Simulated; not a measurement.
Records of electronic-structure calculations.

```json
{"subject": "Ca (Fm-3m, 1 atom in the cell): phonons and vibrational spectra", "lattice_ang": [[0.0, 2.7273, 2.7273], [2.7273, 0.0, 2.7273], [2.7273, 2.7273, 0.0]], "atoms": [["Ca", 0.0, 0.0, 0.0]], "method": "DFT PBEsol, scalar-relativistic, plane waves, PAW", "program": "unnamed code", "settings_of_one_run": "cutoff 420 eV, 16×16×16 k-mesh, 4×4×4 q-mesh, Methfessel-Paxton occupations, smearing width 0.15 eV", "cost": "4 runs, 2.2 min in all on 4 threads of Arm Neoverse V2, shared host (the runs of this entry)", "notes": "With no gap, or one that is small against the smearing, the frequencies hang on the k mesh and the smearing, most of all near Kohn anomalies. These are harmonic frequencies at zero temperature: anharmonic shifts, linewidths and thermal expansion are left out.", "results": {"space_group_after_relaxation_within_0p01_a": "Fm-3m", "volume_per_atom": "40.6 Å³", "electronic_character": "no gap on this mesh", "lowest_mode_on_the_q_mesh_acoustic_modes_at_gamma_apart": "53.0 cm⁻¹", "highest_frequency_on_the_path_or_at_a_solved_wavevector": "171 cm⁻¹", "zero_point_energy_per_atom": "21.3 meV", "heat_capacity_at_300_k": "24.3 J/(mol atoms K)", "vibrational_entropy_at_300_k": "41.5 J/(mol atoms K)", "debye_temperature_second_moment": "221 K", "imaginary_modes_on_the_4x4x4_q_mesh": "none"}}
```

[Logs are printed without paths, hosts, clocks, repeated set-up lines and the standing remarks that a program may print on its own settings, such as how far it seeks lower states.]

[Hosts, paths, dates, database ids (printed as entryN), source tags and the programs' standing remarks are cut or masked in the printed files.]
